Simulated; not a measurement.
# The CdS/CdSe superlattice along [001]: levels across the interface, part 2 of 3

Wanted: how the levels line up in the CdS/CdSe superlattice along [001]. Spin–orbit coupling is left out of the bands unless a step names it.

DFT, LDA, plane-wave PAW, default files, scalar-relativistic.

So far: The starting structure; Relaxation; Bands by layer.

## 3. Bands by layer (continued)

Maxima picked by a test of local sharpness, so broad peaks and shoulders can be missing; peaks within 0.45 eV of a curve's cut are left out. Valence peaks, by row:

| photon energy (eV) | binding energy (eV) | height (% of the maximum within 13 eV) | main shell | its share (%) |
| --- | --- | --- | --- | --- |
| 21.2 | 7.752 | 100 | Cd 4d | 91.76 |
| 21.2 | 4.252 | 28 | Se 4p | 61.17 |
| 21.2 | 1.602 | 54.61 | Se 4p | 62.7 |
| 40.8 | 7.702 | 100 | Cd 4d | 99.8 |
| 600 | 12.35 | 6.959 | S 3s | 36.86 |
| 600 | 7.702 | 100 | Cd 4d | 99.1 |
| 600 | 4.252 | 4.618 | Cd 4d | 40.42 |
| 1487 | 12.35 | 9.517 | Se 4s | 40.08 |
| 1487 | 7.702 | 100 | Cd 4d | 98.93 |
| 1487 | 4.252 | 5.185 | Cd 4d | 35.93 |
| 5415 | 12.4 | 29.71 | Se 4s | 58.94 |
| 5415 | 7.702 | 100 | Cd 4d | 97.28 |
| 5415 | 4.202 | 10.96 | Cd 5s | 40.39 |

The planar mean, electrostatic potential oscillates, so the rows of the table below give means over windows of 1 Å about each position, cut where the curve ends. Its maxima inside the range that stand out by 2 % of the span (Å: eV): 0.6: -1.14, 2.2: -1.15, 3.4: -1.16, 5.0: -1.15, 6.1: -1.17, 7.7: -1.15, 8.9: -1.18, 10.5: -1.14, 12.5: -0.177, 15.6: -0.187, 18.7: -0.189, 21.9: -0.184. Its minima: 1.5: -2.02, 2.8: -1.83, 4.1: -2.01, 5.5: -1.83, 6.9: -2.02, 8.3: -1.82, 9.6: -2.02, 11.1: -1.80, 14.1: -1.80, 17.2: -1.81, 20.3: -1.81.

From the valence-band maximum. Table of planar mean, electrostatic potential by z; means over each step:

| z (Å) | planar mean, electrostatic potential (eV) |
| --- | --- |
| 0 | -1.54 |
| 1 | -1.69 |
| 2 | -1.54 |
| 3 | -1.51 |
| 4 | -1.87 |
| 5 | -1.49 |
| 6 | -1.49 |
| 7 | -1.88 |
| 8 | -1.50 |
| 9 | -1.53 |
| 10 | -1.72 |
| 11 | -1.48 |
| 12 | -0.557 |
| 13 | -0.455 |
| 14 | -1.40 |
| 15 | -0.624 |
| 16 | -0.416 |
| 17 | -1.37 |
| 18 | -0.698 |
| 19 | -0.375 |
| 20 | -1.31 |
| 21 | -0.788 |
| 22 | -0.339 |
| 23 | -1.03 |

Shapes are the site's partial DOS without matrix elements, which overweights lines from ligand s bands. Table of intensity by emission energy less the core level's binding energy, zero at the valence-band maximum; read off at these points; 7 of 10 lines; values in % of the unpolarised maximum:

| emission energy less the core level's binding energy (eV) | S K-beta | S K-beta, E along x | S K-beta, E along y | S K-beta, E along z | S L2,3 | Se K-beta valence | Se K-beta valence, E along x |
| --- | --- | --- | --- | --- | --- | --- | --- |
| -14.50 | 0.370 | 0.374 | 0.374 | 0.361 | 2.82 | 1.80 | 1.79 |
| -14.00 | 0.415 | 0.420 | 0.420 | 0.404 | 4.75 | 1.99 | 1.98 |
| -13.50 | 0.473 | 0.478 | 0.478 | 0.461 | 9.60 | 2.22 | 2.21 |
| -13.00 | 0.555 | 0.561 | 0.561 | 0.542 | 27.0 | 2.48 | 2.47 |
| -12.50 | 0.659 | 0.666 | 0.666 | 0.646 | 84.7 | 2.79 | 2.78 |
| -12.00 | 0.736 | 0.746 | 0.746 | 0.715 | 65.6 | 3.16 | 3.14 |
| -11.50 | 0.829 | 0.844 | 0.844 | 0.798 | 18.2 | 3.61 | 3.58 |
| -11.00 | 0.985 | 1.01 | 1.01 | 0.943 | 7.42 | 4.19 | 4.15 |
| -10.50 | 1.23 | 1.26 | 1.26 | 1.17 | 3.99 | 4.97 | 4.91 |
| -10.00 | 1.62 | 1.67 | 1.67 | 1.53 | 2.51 | 6.04 | 5.96 |
| -9.50 | 2.34 | 2.42 | 2.42 | 2.19 | 1.77 | 7.54 | 7.44 |
| -9.00 | 3.94 | 4.09 | 4.09 | 3.62 | 1.39 | 9.66 | 9.51 |
| -8.50 | 8.36 | 8.75 | 8.75 | 7.58 | 1.30 | 12.4 | 12.1 |
| -8.00 | 16.1 | 16.7 | 16.7 | 14.9 | 1.95 | 14.9 | 14.6 |
| -7.88 | 16.5 | 17.0 | 17.0 | 15.4 | 2.36 | 15.3 | 15.1 |
| -7.50 | 12.2 | 12.5 | 12.5 | 11.7 | 5.29 | 16.1 | 15.9 |
| -7.00 | 7.08 | 7.23 | 7.23 | 6.78 | 8.78 | 16.6 | 16.4 |
| -6.50 | 5.46 | 5.60 | 5.60 | 5.19 | 1.91 | 17.9 | 17.6 |
| -6.00 | 6.20 | 6.39 | 6.39 | 5.80 | 0.841 | 20.9 | 20.6 |
| -5.50 | 9.67 | 10.1 | 10.1 | 8.85 | 0.621 | 26.6 | 26.2 |
| -5.00 | 21.3 | 22.5 | 22.5 | 18.8 | 0.788 | 35.4 | 34.8 |
| -4.50 | 44.1 | 46.5 | 46.5 | 39.3 | 2.57 | 45.9 | 45.2 |
| -4.28 | 47.2 | 48.7 | 48.7 | 44.1 | 3.49 | 50.1 | 49.5 |
| -4.00 | 42.3 | 42.6 | 42.6 | 41.9 | 3.65 | 54.7 | 54.3 |
| -3.50 | 36.1 | 36.0 | 36.0 | 36.4 | 3.02 | 62.0 | 61.7 |
| -3.00 | 51.7 | 51.2 | 51.2 | 52.7 | 2.34 | 71.6 | 71.5 |
| -2.50 | 81.4 | 81.4 | 81.4 | 81.4 | 2.04 | 84.5 | 84.4 |
| -2.00 | 97.8 | 98.8 | 98.8 | 95.8 | 1.62 | 95.9 | 95.8 |
| -1.78 | 99.9 | 101 | 101 | 98.4 | 1.39 | 98.9 | 98.9 |
| -1.68 | 99.9 | 100 | 100 | 98.7 | 1.26 | 99.6 | 99.7 |
| -1.50 | 97.6 | 97.7 | 97.7 | 97.4 | 0.978 | 99.9 | 100 |
| -1.00 | 76.0 | 72.5 | 72.5 | 83.0 | 0.646 | 93.2 | 94.1 |
| -0.50 | 41.4 | 37.8 | 37.8 | 48.4 | 0.323 | 76.8 | 78.3 |
| 0.00 | 17.2 | 15.7 | 15.7 | 20.2 | 0.144 | 56.7 | 58.2 |
| 0.50 | 7.97 | 7.52 | 7.52 | 8.85 | 0.114 | 39.5 | 40.6 |
| 1.00 | 4.83 | 4.63 | 4.63 | 5.21 | 0.100 | 27.7 | 28.4 |

Sums over each group's atoms; left-over states aren't shared out by site. Site centres, by row:

| group | element | shell | occupied states | centre of occupied part (eV) | centre up to the window's top (eV) |
| --- | --- | --- | --- | --- | --- |
| CdS middle | S | 3s | 1.869 | -11.48 | -10.62 |
| CdS middle | S | 3p | 5.153 | -2.726 | -2 |
| CdS middle | Cd | 5s | 0.7803 | -6.18 | -0.4624 |
| CdS middle | Cd | 4d | 9.973 | -7.578 | -7.564 |
| CdSe middle | Se | 4s | 1.898 | -11.7 | -11.02 |
| CdSe middle | Se | 4p | 5.097 | -2.391 | -1.653 |
| CdSe middle | Cd | 5s | 0.8082 | -5.604 | -0.3669 |
| CdSe middle | Cd | 4d | 9.977 | -7.566 | -7.553 |
| other atoms | Cd | 5s | 4.765 | -5.887 | -0.4154 |
| other atoms | Cd | 4d | 59.85 | -7.572 | -7.559 |
| other atoms | S | 3s | 5.61 | -11.47 | -10.62 |
| other atoms | S | 3p | 15.45 | -2.726 | -1.997 |
| other atoms | Se | 4s | 5.691 | -11.7 | -11.02 |
| other atoms | Se | 4p | 15.3 | -2.39 | -1.655 |

Window up to 6.1 eV. Shell moments, by row:

| element | shell | occupied states an atom | centre of occupied part (eV) | rms width of occupied part (eV) | centre up to the window's top (eV) | rms width up to the window's top (eV) |
| --- | --- | --- | --- | --- | --- | --- |
| Cd | 5s | 0.7942 | -5.887 | 3.603 | -0.4151 | 5.379 |
| Cd | 5p* | 0.2158 | -2.411 | 1.835 | 4.175 | 2.285 |
| Cd | 4d | 9.975 | -7.572 | 1.202 | -7.559 | 1.264 |
| S | 3s | 1.87 | -11.47 | 2.411 | -10.62 | 4.151 |
| S | 3p | 5.151 | -2.726 | 1.855 | -1.998 | 2.746 |
| Se | 4s | 1.897 | -11.7 | 2.298 | -11.02 | 3.833 |
| Se | 4p | 5.099 | -2.39 | 1.819 | -1.654 | 2.679 |

Shapes are the site's partial DOS without matrix elements, which overweights lines from ligand s bands. Emission peaks, by row:

| line | energy (eV) | height (%) |
| --- | --- | --- |
| S K-beta | -7.902 | 16.51 |
| S K-beta | -4.302 | 47.31 |
| S K-beta | -1.752 | 100 |
| S K-beta, E along x | -7.902 | 17.05 |
| S K-beta, E along x | -4.352 | 49.1 |
| S K-beta, E along x | -1.752 | 100.7 |
| S K-beta, E along y | -7.902 | 17.05 |
| S K-beta, E along y | -4.352 | 49.1 |
| S K-beta, E along y | -1.752 | 100.7 |
| S K-beta, E along z | -7.902 | 15.44 |
| S K-beta, E along z | -4.252 | 44.31 |
| S K-beta, E along z | -1.702 | 98.71 |
| S L2,3 | -12.3 | 100 |
| S L2,3 | -7.102 | 9.858 |
| Se K-beta valence | -1.552 | 100 |
| Se K-beta valence, E along x | -1.552 | 100.1 |
| Se K-beta valence, E along y | -1.552 | 100.1 |
| Se K-beta valence, E along z | -1.602 | 99.76 |
| Se L3-N1 | -12.45 | 100 |
| Se L3-N1 | -7.252 | 9.332 |

The spectra weight each projected shell by its atomic cross section (Dirac–Hartree–Slater) and angular factor, for unpolarised light with the analyser at 90° from the beam. Broadening, on top of any smearing of the DOS itself: a Gaussian of 0.35 eV and a Lorentzian of 0.2 eV plus 0.05 times the binding energy (full widths), Fermi edge at 300 K. Curves are cut 10 eV under the photon energy, above any shell that the free atom's threshold puts out of reach, or at the lower edge of the window: 11.2 eV at 21.2 eV, 14.6 eV at 40.8 eV, 14.6 eV at 600 eV, 14.6 eV at 1486.7 eV and 14.6 eV at 5414.7 eV. A star in tables and legends marks shells that hold the states left over by the projection (1.1 % of the filled ones), a stand-in for orbitals that the files don't project on. Dipole terms alone, which is rough above 3 keV; no background, satellites or final-state effects.

How the area divides among the shells (%):

| shell | 21.2 eV | 40.8 eV | 600 eV | 1486.7 eV | 5414.7 eV |
| --- | --- | --- | --- | --- | --- |
| Cd 5s | 0.0 | 0.1 | 0.6 | 1.1 | 4.4 |
| Cd 4d | 44.0 | 96.8 | 86.4 | 83.5 | 64.2 |
| S 3s | 0.0 | 0.7 | 2.6 | 3.4 | 7.1 |
| S 3p | 19.5 | 0.9 | 3.6 | 2.1 | 1.2 |
| Se 4s | 0.0 | 0.3 | 2.2 | 3.8 | 13.3 |
| Se 4p | 36.3 | 1.2 | 4.5 | 6.1 | 9.5 |

Cross sections used, in Mb an electron:

| shell | 21.2 eV | 40.8 eV | 600 eV | 1486.7 eV | 5414.7 eV |
| --- | --- | --- | --- | --- | --- |
| Cd 5s | 0.0084 | 0.029 | 0.0017 | 3.6e-4 | 3.2e-5 |
| Cd 4d | 0.96 | 3.6 | 0.022 | 0.0026 | 4.5e-5 |
| S 3s | - | 0.21 | 0.0063 | 9.8e-4 | 4.3e-5 |
| S 3p | 1.1 | 0.14 | 0.0034 | 2.5e-4 | 3.5e-6 |
| Se 4s | - | 0.075 | 0.0052 | 0.0011 | 8.1e-5 |
| Se 4p | 2.0 | 0.14 | 0.0041 | 6.9e-4 | 2.4e-5 |

Regions along c: CdS middle from 2.7 to 6.9 Å, CdSe middle from 14.3 to 18.6 Å.

The largest force component on a free atom is 0.011 eV/Å, so the atoms are at rest for these settings too.

## 4. An end member: CdS

System of this step: CdS. It takes space group I-4m2 (No. 119, tetragonal). Conventional cell: a = 4.179 Å, b = 4.179 Å, c = 5.510 Å, α = 90.00°, β = 90.00°, γ = 90.00°. Nearest to Cd lie 4 S at 2.50 Å. Nearest to S lie 4 Cd at 2.50 Å. Farther neighbours and most contacts between anions are not listed.

The pure end member fixes one end of the scale.

input.yaml reads:

```yaml
crystal:
  lattice:
    - [4.1789201833, 0.0, 0.0]
    - [0.0, 4.1789201833, 0.0]
    - [0.0, 0.0, 5.5103433724]
  atoms:
    - { symbol: Cd, position: [0.0, 0.0, 0.0] }
    - { symbol: S, position: [0.5, 0.0, 0.25] }
    - { symbol: Cd, position: [0.5, 0.5, 0.5] }
    - { symbol: S, position: [0.0, 0.5, 0.75] }
kpoints:
  mp_grid: { grid: [8, 8, 6] }
scf:
  occupations: { method: fermi_dirac, width: 0.02 }
  n_extra_bands: 8
hamiltonian:
  xc: lda
  pseudopotentials: { kind: paw }
output:
  forces: true
  stress: true
  write_potential: true
  volumetric_format: []
  dos:
    projected: true
    de: 0.05
    e_range: [-30, 12]
    nscf_kmesh: { grid: [12, 12, 8] }
```

Started as:

```
> dft run input.yaml --threads 3 --pin off --max-ram 8192MiB --backend cpu --events-out ev --progress --plain --runs-dir out
```

The job ended after 15 s (3 threads of Intel Xeon at 2.80GHz (Skylake/Cascade Lake), shared host; peak memory 0.52 GiB).

This step gave:

```yaml
free_energy: -17977.2697 eV
fermi_energy: 7.589 eV
symmetry_operations: 16
pressure: -0.7446 GPa
gap_on_the_k_mesh: 0.7970 eV
share_of_occupied_states_in_no_projected_shell: 0.0114 of the occupied states in the window
```

Maxima picked by a test of local sharpness, so broad peaks and shoulders can be missing; peaks within 0.45 eV of a curve's cut are left out. Valence peaks, by row:

| photon energy (eV) | binding energy (eV) | height (% of the maximum within 13 eV) | main shell | its share (%) |
| --- | --- | --- | --- | --- |
| 21.2 | 7.601 | 100 | Cd 4d | 96.85 |
| 21.2 | 4.251 | 12.21 | S 3p | 86.53 |
| 21.2 | 1.651 | 20.46 | S 3p | 90.56 |
| 100 | 12.15 | 24.05 | S 3s | 89.6 |
| 100 | 7.651 | 100 | Cd 4d | 92.89 |
| 100 | 4.251 | 22.84 | S 3p | 84.72 |
| 100 | 1.651 | 36.13 | S 3p | 93.93 |
| 1254 | 12.15 | 7.757 | S 3s | 69.32 |
| 1254 | 7.601 | 100 | Cd 4d | 99.37 |
| 1487 | 12.15 | 8.224 | S 3s | 70.72 |
| 1487 | 7.601 | 100 | Cd 4d | 99.37 |
| 8048 | 12.15 | 23.33 | S 3s | 83.22 |
| 8048 | 7.601 | 100 | Cd 4d | 98.52 |
| 8048 | 4.251 | 9.471 | Cd 5s | 64.74 |

From the valence-band maximum. The planar mean, electrostatic potential by z:

z (Å), planar mean, electrostatic potential (eV) and a bar from the least value:
```
     0.00      -1.69 #######
     0.14      -1.60 ##########
     0.41      -1.12 ##########################
     0.55      -1.01 ##############################
     0.69      -1.15 #########################
     0.96      -1.65 ########
     1.10      -1.78 ###
     1.24      -1.86 #
     1.52      -1.86 #
     1.65      -1.78 ###
     1.79      -1.65 ########
     2.07      -1.15 #########################
     2.20      -1.01 ##############################
     2.34      -1.12 ##########################
     2.62      -1.60 ##########
     2.76      -1.69 #######
     3.03      -1.37 ##################
     3.17      -1.12 ##########################
     3.31      -1.01 ##############################
     3.58      -1.43 ################
     3.72      -1.65 ########
     3.86      -1.78 ###
     4.13      -1.88 
     4.27      -1.86 #
     4.41      -1.78 ###
     4.68      -1.43 ################
     4.82      -1.15 #########################
     4.96      -1.01 ##############################
     5.23      -1.37 ##################
     5.37      -1.60 ##########
```

The spectra weight each projected shell by its atomic cross section (Dirac–Hartree–Slater) and angular factor, for unpolarised light with the analyser at 45° from the beam. Broadening, on top of any smearing of the DOS itself: a Gaussian of 0.2 eV and a Lorentzian of 0.05 eV plus 0.05 times the binding energy (full widths), Fermi edge at 20 K. Curves are cut 10 eV under the photon energy, above any shell that the free atom's threshold puts out of reach, or at the lower edge of the window: 11.1 eV at 21.2 eV, 14.2 eV at 100 eV, 14.2 eV at 1253.6 eV, 14.2 eV at 1486.7 eV and 14.2 eV at 8047.8 eV. Dipole terms alone, which is rough above 3 keV; no background, satellites or final-state effects.

How the area divides among the shells (%):

| shell | 21.2 eV | 100 eV | 1253.6 eV | 1486.7 eV | 8047.8 eV |
| --- | --- | --- | --- | --- | --- |
| Cd 5s | 0.0 | 0.8 | 0.8 | 0.9 | 6.2 |
| Cd 4d | 68.9 | 47.5 | 88.9 | 88.7 | 74.3 |
| S 3s | 0.0 | 12.0 | 5.3 | 5.7 | 16.0 |
| S 3p | 30.8 | 39.7 | 5.0 | 4.7 | 3.2 |

## 5. An end member: CdSe

System of this step: CdSe. Symmetry: I-4m2, No. 119, tetragonal system. The conventional cell has a = 4.179 Å, b = 4.179 Å, c = 6.154 Å, α = 90.00°, β = 90.00°, γ = 90.00°. Cd has 4 Se at 2.59 Å nearest. Nearest to Se lie 4 Cd at 2.59 Å. Farther neighbours and most contacts between anions are not listed.

input.yaml, the sections that differ from step 4:

```yaml
crystal:
  lattice:
    - [4.1789201833, 0.0, 0.0]
    - [0.0, 4.1789201833, 0.0]
    - [0.0, 0.0, 6.1541506644]
  atoms:
    - { symbol: Cd, position: [0.0, 0.0, 0.0] }
    - { symbol: Se, position: [0.5, 0.0, 0.25] }
    - { symbol: Cd, position: [0.5, 0.5, 0.5] }
    - { symbol: Se, position: [0.0, 0.5, 0.75] }
# kpoints, scf, hamiltonian, output: as in step 4
```

Elapsed: 25 s, on 3 threads; peak memory 0.63 GiB; 64 s of CPU time.

Numbers from this step:

```yaml
free_energy: -27004.4662 eV
fermi_energy: 8.076 eV
pressure: 0.4690 GPa
gap_on_the_k_mesh: 0.3706 eV
share_of_occupied_states_in_no_projected_shell: 0.0112 of the occupied states in the window
```

(Continued in part 3 of 3.)

[Logs are printed without paths, hosts, clocks, repeated set-up lines and the standing remarks that a program may print on its own settings, such as how far it seeks lower states.]

[Hosts, paths, dates, database ids (printed as entryN), source tags and the programs' standing remarks are cut or masked in the printed files.]

[Maps of the electrostatic potential energy from the program leave out the sawtooth potential of an applied field or a dipole correction, so their vacuum need not be flat; work functions include it.]
